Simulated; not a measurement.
## AgBr: accuracy against cost in an optics calculation

Which mesh, basis and number of bands does the spectrum of AgBr need?

Method: DFT, PBE, plane-wave PAW, default files, scalar-relativistic, independent-particle optical response without local fields.

The database entry behind the starting cell differs from later determinations by our own check (about 0.6 % short of the room-temperature cell), so it need not match the best structure at ambient conditions.

## Step 1: The structure

The structure is cubic, space group Fm-3m (No. 225). Conventional cell: a = 5.740 Å, b = 5.740 Å, c = 5.740 Å, α = 90.00°, β = 90.00°, γ = 90.00°. Nearest to Ag lie 6 Br at 2.87 Å. Br has 6 Ag at 2.87 Å nearest. Farther neighbours and most contacts between anions are not listed.

Structure file:

```cif
data_structure
_symmetry_space_group_name_H-M 'P 1'
_symmetry_Int_Tables_number 1
_cell_length_a 4.0590
_cell_length_b 4.0590
_cell_length_c 4.0590
_cell_angle_alpha 60.000
_cell_angle_beta 60.000
_cell_angle_gamma 60.000
_cell_volume 47.29
loop_
_atom_site_label
_atom_site_type_symbol
_atom_site_fract_x
_atom_site_fract_y
_atom_site_fract_z
_atom_site_occupancy
Ag1 Ag 0.00000 0.00000 0.00000 1
Br2 Br 0.50000 0.50000 0.50000 1
```

## Step 2: Ground state and bands

The self-consistent density comes first; it also tells whether there is a gap, which decides the occupations and the need for a Drude term.

Contents of input.yaml:

```yaml
crystal:
  lattice:
    - [0.0, 2.87015, 2.87015]
    - [2.87015, 0.0, 2.87015]
    - [2.87015, 2.87015, 0.0]
  atoms:
    - { symbol: Ag, position: [0.0, 0.0, 0.0] }
    - { symbol: Br, position: [0.5, 0.5, 0.5] }
kpoints:
  mp_grid: { grid: [7, 7, 7] }
  band_path:
    path:
      - [[0.0, 0.0, 0.0], [0.5, 0.0, 0.5], [0.5, 0.25, 0.75], [0.375, 0.375, 0.75], [0.0, 0.0, 0.0], [0.5, 0.5, 0.5], [0.625, 0.25, 0.625], [0.5, 0.25, 0.75], [0.5, 0.5, 0.5], [0.375, 0.375, 0.75]]
      - [[0.625, 0.25, 0.625], [0.5, 0.0, 0.5]]
    npoints: 5
scf:
  occupations: { method: fermi_dirac, width: 0.05 }
  n_extra_bands: 6
hamiltonian:
  xc: pbe
  pseudopotentials: { kind: paw }
output:
  forces: true
  stress: true
  populations: true
  write_bands: true
```

Command:

```
> dft run input.yaml --threads 4 --pin off --max-ram 8192MiB --backend cpu --events-out ev --progress --plain --runs-dir out
```

Output:

```text
[...]
Crystal: 2 atoms, lattice volume = 47.287 Å³
Basis set: ecut = 420 eV, 941 PW (Γ), exchange–correlation on 60×60×60 points (8 copies of the dense FFT grid, shifted against one another)
Bands: 19, of which v1, the nominal top of the filled ones, is band 13 counted from 1 (12 counted from 0)
[...]
Space group: Fm-3m (ITA 225), of the structure as read, at distance tolerance 3.6e-5 Å
k-points: 20 of 343
[...]
preconditioner: auto → none  [insulator: Δε(μ)=0.743 eV  Ē_g=12.472 eV  σ=0.050 eV  W_gap=1.00  n_scr=14 (ndim 8)  ℏωp=22.9 eV  f_vac=0.022  D(μ)=0.00/eV (n_scr^D=0)  ε∞_Penn≈4.4]
[...]
SCF 1 converged in 6 iterations: F = -10374.348619 eV  dr2 = 7.29e-10
[...]
SCF converged after 6 iterations
Free energy (F): -10374.348619 eV
[...]
Fermi energy:    8.597560 eV
[...]
```

The job ended after 0.79 s (4 threads of Arm Neoverse V1, shared host; peak memory 0.31 GiB; 2.4 s of CPU time).

There is a gap, 0.67 eV on the path, so no carriers' term is needed. The cell is left with a pressure of 2.3 GPa, as it stands unrelaxed at this level.

## Step 3: Spectrum

The spectrum is a sum over vertical transitions between filled and empty bands at the fixed density, so many empty bands are needed.

input.yaml, the sections that differ from step 2:

```yaml
kpoints:
  mp_grid: { grid: [7, 7, 7] }
scf:
  occupations: { method: fixed }
output:
  optics:
    e_range: [0, 15]
    de: 0.05
    sigma: 0.15
    nscf_kmesh: { grid: [10, 10, 10] }
    bands: { spectra_wanted_up_to: 15 }
# crystal, hamiltonian: as in step 2
```

Output:

```text
[...]
Crystal: 2 atoms, lattice volume = 47.287 Å³
Basis set: ecut = 420 eV, 941 PW (Γ)
Bands: 17, of which v1, the nominal top of the filled ones, is band 13 counted from 1 (12 counted from 0)
[...]
k-points: 20 of 343
[...]
SCF 1 converged in 7 iterations: F = -10374.348644 eV  dr2 = 1.31e-12
[...]
SCF converged after 7 iterations
Free energy (F): -10374.348644 eV
[...]
Fermi energy:    8.135042 eV
[...]
(head of the table of spectra)
# eps_inf(xx yy zz) = 6.407479 6.407479 6.407479
# eps_inf_bands = all
# eps_inf_summed_bands(xx yy zz) = 6.255093 6.255093 6.255093
# eps_inf_completed(xx yy zz) = 6.407479 6.407479 6.407479
# k_sum = mesh_cells
# eps2_relative_error = 0.0013
# eps_inf_relative_error = 0.0038
# f_sum_n_eff(xx yy zz) = 13.063800 13.063800 13.063800 of n_electrons = 26.000000
# f_sum_n_eff_momentum_only(xx yy zz) = 10.365045 10.365045 10.365045
# n_bands = 31
# n_bands_set_by = photon_energy
# valid_up_to_ev = 25.421537
# evaluated_top_ev = 120.400000
# all_electron_strengths = true
# band_completion = completed
# lanczos_steps = 8
# wanted_up_to_ev = 15.000000
# change_inside_cells = 0.0006 (estimated)
```

The job ended after 7.9 s (4 threads; peak memory 0.65 GiB; 29 s of CPU time).

The Im ε, any direction by photon energy; read off at these points:

```csv
photon energy (eV),"Im ε, any direction"
2.00,0
2.50,0.173
3.00,2.30
3.50,3.22
4.00,8.51
4.50,12.9
5.00,8.25
5.50,4.25
6.00,5.04
6.50,3.84
7.00,3.61
7.50,4.50
7.85,5.46
8.00,5.33
8.50,4.33
9.00,3.58
9.50,3.80
10.00,3.85
10.50,3.83
11.00,2.94
11.50,2.60
12.00,2.29
12.50,1.46
13.00,1.07
13.50,0.996
14.00,1.02
14.50,1.01
15.00,1.09
```

## Step 4: K-mesh of the sum at mesh points

A plain sum over mesh points converges slowly, because sharp features of the joint density of states are sampled at few places.

Changes to input.yaml since step 3:

```diff
@@ -20,3 +20,4 @@
     sigma: 0.15
-    nscf_kmesh: { grid: [10, 10, 10] }
+    nscf_kmesh: { grid: [4, 4, 4] }
+    kdotp_interpolation: "off"
     bands: { spectra_wanted_up_to: 15 }
```

The other runs of the series differ from it in this setting alone.

```
k-mesh of the sum at mesh points  electronic dielectric constant ε∞, mean over x, y and z (by symmetry where fewer were run)  against the last (%)  curve against the last (%)   time  memory (GiB)
                           4×4×4                                                                                       7.289                +13.79                        71.4  1.8 s           0.3
                           5×5×5                                                                                       6.756                 +5.46                        44.3    2 s          0.29
                           7×7×7                                                                                       6.473                 +1.05                        20.9  2.6 s          0.32
                        10×10×10                                                                                       6.411                 +0.09                        11.9  4.1 s          0.36
                        13×13×13                                                                                       6.406                 +0.01                         7.2  6.3 s          0.43
                        18×18×18                                                                                       6.406                 +0.00                         0.0   13 s           0.6
```

The curve's departure is the area between Im ε of a run and of the last, over the area under the last, as far as both reach. Times are for 4 threads of Arm Neoverse V1, shared host.

The Im ε has structure finer than the step of the table below, so its rows give means over 0.5 eV, whole bins alone (the curve runs from 0 to 15 eV). Peaks (eV: height): 4×4×4 2.60: 8.66, 3.65: 26.1, 4.50: 29.5, 5.25: 13.2, 6.75: 7.95, 7.65: 8.74, 9.00: 8.68; 10×10×10 4.40: 14.8, 4.80: 12.3, 6.30: 6.21, 7.90: 5.70; 18×18×18 4.55: 12.9, 7.85: 5.81.

The runs together. Table of Im ε by photon energy; means over each step:

```
photon energy (eV)    4×4×4  10×10×10  18×18×18
               2.0  0.00214    1.4e-4    3.0e-5
               2.5     4.18     0.447     0.405
               3.0    0.430      2.07      2.26
               3.5     11.3      3.72      3.38
               4.0     4.08      7.97      8.39
               4.5     18.5      12.1      12.2
               5.0     7.08      8.02      7.97
               5.5     4.65      4.83      4.33
               6.0     2.09      4.38      4.85
               6.5     3.06      4.13      3.84
               7.0     4.33      3.35      3.71
               7.5     5.84      4.91      4.41
               8.0     2.79      5.03      5.40
               8.5     2.65      4.47      4.30
               9.0     6.43      3.59      3.68
               9.5     3.87      3.99      3.88
              10.0     5.35      3.90      3.94
              10.5     1.60      3.71      3.72
              11.0     3.67      2.95      2.88
              11.5     2.28      2.47      2.60
              12.0     3.35      2.35      2.22
              12.5     1.08      1.40      1.50
              13.0     1.15      1.13      1.10
              13.5    0.940      1.02     0.983
              14.0    0.608     0.946      1.01
              14.5    0.264      1.04      1.03
```

From 10×10×10 on, the result stays within 1 % of the last run, at 32 % of its time. The curve still moves by 7 % between the last two runs.

## Step 5: K-mesh with k·p interpolation

Interpolation inside the mesh's cells should converge on much coarser meshes.

Changes to input.yaml since step 4:

```diff
@@ -21,3 +21,2 @@
     nscf_kmesh: { grid: [4, 4, 4] }
-    kdotp_interpolation: "off"
     bands: { spectra_wanted_up_to: 15 }
```

The other runs of the series differ from it in this setting alone.

| k-mesh with k·p interpolation | electronic dielectric constant ε∞, mean over x, y and z (by symmetry where fewer were run) | against the last (%) | main peak (eV) | curve against the last (%) | time | memory (GiB) |
| --- | --- | --- | --- | --- | --- | --- |
| 4×4×4 | 6.414 | +0.11 | 4.49 | 0.4 | 2.3 s | 0.51 |
| 6×6×6 | 6.408 | +0.03 | 4.49 | 0.1 | 3.4 s | 0.55 |
| 8×8×8 | 6.408 | +0.03 | 4.49 | 0.1 | 5.3 s | 0.59 |
| 10×10×10 | 6.407 | +0.02 | 4.49 | 0.1 | 7.9 s | 0.65 |
| 14×14×14 | 6.406 | +0.00 | 4.49 | 0.0 | 11 s | 0.82 |

Times are for 4 threads of Arm Neoverse V1, shared host.

The runs together. Im ε against photon energy; read off at these points:

```csv
photon energy (eV),4×4×4,8×8×8,14×14×14
2.00,0,0,0
2.50,0.171,0.172,0.172
3.00,2.27,2.30,2.29
3.50,3.21,3.22,3.22
4.00,8.50,8.51,8.50
4.50,12.9,12.9,12.9
5.00,8.21,8.24,8.23
5.50,4.21,4.25,4.25
6.00,5.04,5.04,5.04
6.50,3.85,3.84,3.84
7.00,3.59,3.61,3.61
7.50,4.51,4.50,4.50
7.85,5.48,5.46,5.46
8.00,5.33,5.33,5.33
8.50,4.31,4.33,4.33
9.00,3.61,3.59,3.59
9.50,3.82,3.80,3.80
10.00,3.86,3.85,3.85
10.50,3.83,3.83,3.83
11.00,2.95,2.94,2.94
11.50,2.59,2.60,2.60
12.00,2.29,2.29,2.29
12.50,1.46,1.46,1.46
13.00,1.07,1.07,1.07
13.50,0.997,0.996,0.996
14.00,1.02,1.02,1.02
14.50,1.01,1.01,1.01
15.00,1.09,1.09,1.09
```

Even the cheapest run, 4×4×4, lies within 1 % of the last. The whole curve is within 5 % from 4×4×4 on.

## Step 6: Number of bands

Each empty band adds transitions at higher energy and a little to the static response.

Changes to input.yaml since step 5:

```diff
@@ -20,3 +20,3 @@
     sigma: 0.15
-    nscf_kmesh: { grid: [4, 4, 4] }
-    bands: { spectra_wanted_up_to: 15 }
+    nscf_kmesh: { grid: [10, 10, 10] }
+    bands: { spectra_wanted_up_to: 6 }
```

The other runs of the series differ from it in this setting alone.

```csv
number of bands,ε∞ from the summed bands alone,against the last (%),main peak (eV),time,memory (GiB)
20 bands,6.036,-5.59,4.49,6.7 s,0.61
25 bands,6.171,-3.48,4.49,7.1 s,0.64
31 bands,6.255,-2.17,4.49,7.9 s,0.65
46 bands,6.358,-0.56,4.49,9.7 s,0.72
65 bands,6.394,+0.00,4.49,13 s,0.76
```

Times are for 4 threads of Arm Neoverse V1, shared host.

The runs together. The Im ε, 20 bands = 31 bands = 65 bands by photon energy; read off at these points:

| photon energy (eV) | Im ε, 20 bands = 31 bands = 65 bands |
| --- | --- |
| 2.25 | 3.3e-4 |
| 2.50 | 0.173 |
| 2.75 | 1.49 |
| 3.00 | 2.30 |
| 3.25 | 2.77 |
| 3.50 | 3.22 |
| 3.75 | 4.80 |
| 4.00 | 8.51 |
| 4.25 | 11.2 |
| 4.50 | 12.9 |
| 4.75 | 11.3 |
| 5.00 | 8.25 |
| 5.25 | 4.41 |
| 5.50 | 4.25 |
| 5.75 | 4.74 |
| 6.00 | 5.04 |
| 6.25 | 4.43 |

From 46 bands on, the result stays within 1 % of the last run, at 74 % of its time. With the program's estimate for the higher bands added, the runs give 6.407 to 6.409, so the estimate removes most of this error.

## Step 7: Basis size

The basis has to describe filled and empty states alike.

Changes to input.yaml since step 6:

```diff
@@ -15,2 +15,4 @@
   pseudopotentials: { kind: paw }
+basis:
+  ecutwfc: 230.0
 output:
@@ -21,2 +23,2 @@
     nscf_kmesh: { grid: [10, 10, 10] }
-    bands: { spectra_wanted_up_to: 6 }
+    bands: { spectra_wanted_up_to: 15 }
```

The other runs of the series differ from it in this setting alone.

```
basis size  electronic dielectric constant ε∞, mean over x, y and z (by symmetry where fewer were run)  against the last (%)  main peak (eV)  curve against the last (%)   time  memory (GiB)
    230 eV                                                                                        6.04                 -5.72            4.64                        12.8  6.1 s          0.63
    290 eV                                                                                       6.351                 -0.85            4.51                         1.7  6.5 s          0.64
    360 eV                                                                                       6.407                 +0.01            4.49                         0.0  7.3 s          0.65
    420 eV                                                                                       6.407                 +0.02            4.49                         0.0  7.9 s          0.65
    520 eV                                                                                       6.406                 +0.00            4.49                         0.0  9.5 s          0.68
    670 eV                                                                                       6.406                 +0.00            4.49                         0.0   12 s          0.72
```

Times are for 4 threads of Arm Neoverse V1, shared host.

From 290 eV on, the result stays within 1 % of the last run, at 56 % of its time. The whole curve is within 5 % from 290 eV on.

## Step 8: K-mesh of the static perturbation run

This series holds local fields and the functional's kernel, unlike the sums above. Perturbation theory needs no empty bands, but the field response converges with the mesh more slowly than the energy.

input.yaml, the sections that differ from step 7:

```yaml
kpoints:
  mp_grid: { grid: [4, 4, 4] }
dielectric:
  field_mesh: kpoints
# crystal, scf, hamiltonian: as in step 7
# basis: removed
# output: removed
```

The other runs of the series differ from it in this setting alone.

| k-mesh of the static perturbation run | electronic dielectric constant ε∞, mean over x, y and z (by symmetry where fewer were run) | against the last (%) | time | memory (GiB) |
| --- | --- | --- | --- | --- |
| 4×4×4 | 5.702 | -6.77 | 1.4 s | 0.34 |
| 5×5×5 | 5.93 | -3.05 | 1.8 s | 0.34 |
| 7×7×7 | 6.081 | -0.59 | 3.3 s | 0.39 |
| 9×9×9 | 6.117 | +0.00 | 5.7 s | 0.46 |

Times are for 4 threads of Arm Neoverse V1, shared host.

From 7×7×7 on, the result stays within 1 % of the last run, at 57 % of its time.

## Step 9: Outcome

```yaml
k_mesh_of_the_sum_at_mesh_points: 10×10×10 (6.411, 4.1 s)
k_mesh_with_k_p_interpolation: 4×4×4 (6.414, 2.3 s)
number_of_bands: 46 bands (6.358, 9.7 s)
basis_size: 290 eV (6.351, 6.5 s)
k_mesh_of_the_static_perturbation_run: 7×7×7 (6.081, 3.3 s)
```

**Reading.** Settings that hold the static response within 1 %: k-mesh of the sum at mesh points: 10×10×10; k-mesh of the static perturbation run: 7×7×7; basis size: 290 eV; number of bands (summed bands alone): 46 bands; k-mesh with k·p interpolation: 4×4×4. The static response is most sensitive to the k-mesh of the sum at mesh points, where the cheapest run is off by 13.8 %. For the whole curve within 5 %: k-mesh with k·p interpolation: 4×4×4; basis size: 290 eV. Converging each setting alone doesn't prove that they hold together. Convergence concerns the numerics only. In the base spectrum excitons and phonon-assisted transitions are missing, and so are local fields; PBE gaps are as a rule too small, which pulls the onset down and ε∞ up. In the base run ε includes the program's bounded estimate of what the bands above those summed add.

[Logs are printed without paths, hosts, clocks, repeated set-up lines and the standing remarks that a program may print on its own settings, such as how far it seeks lower states.]

[Hosts, paths, dates, database ids (printed as entryN), source tags and the programs' standing remarks are cut or masked in the printed files.]
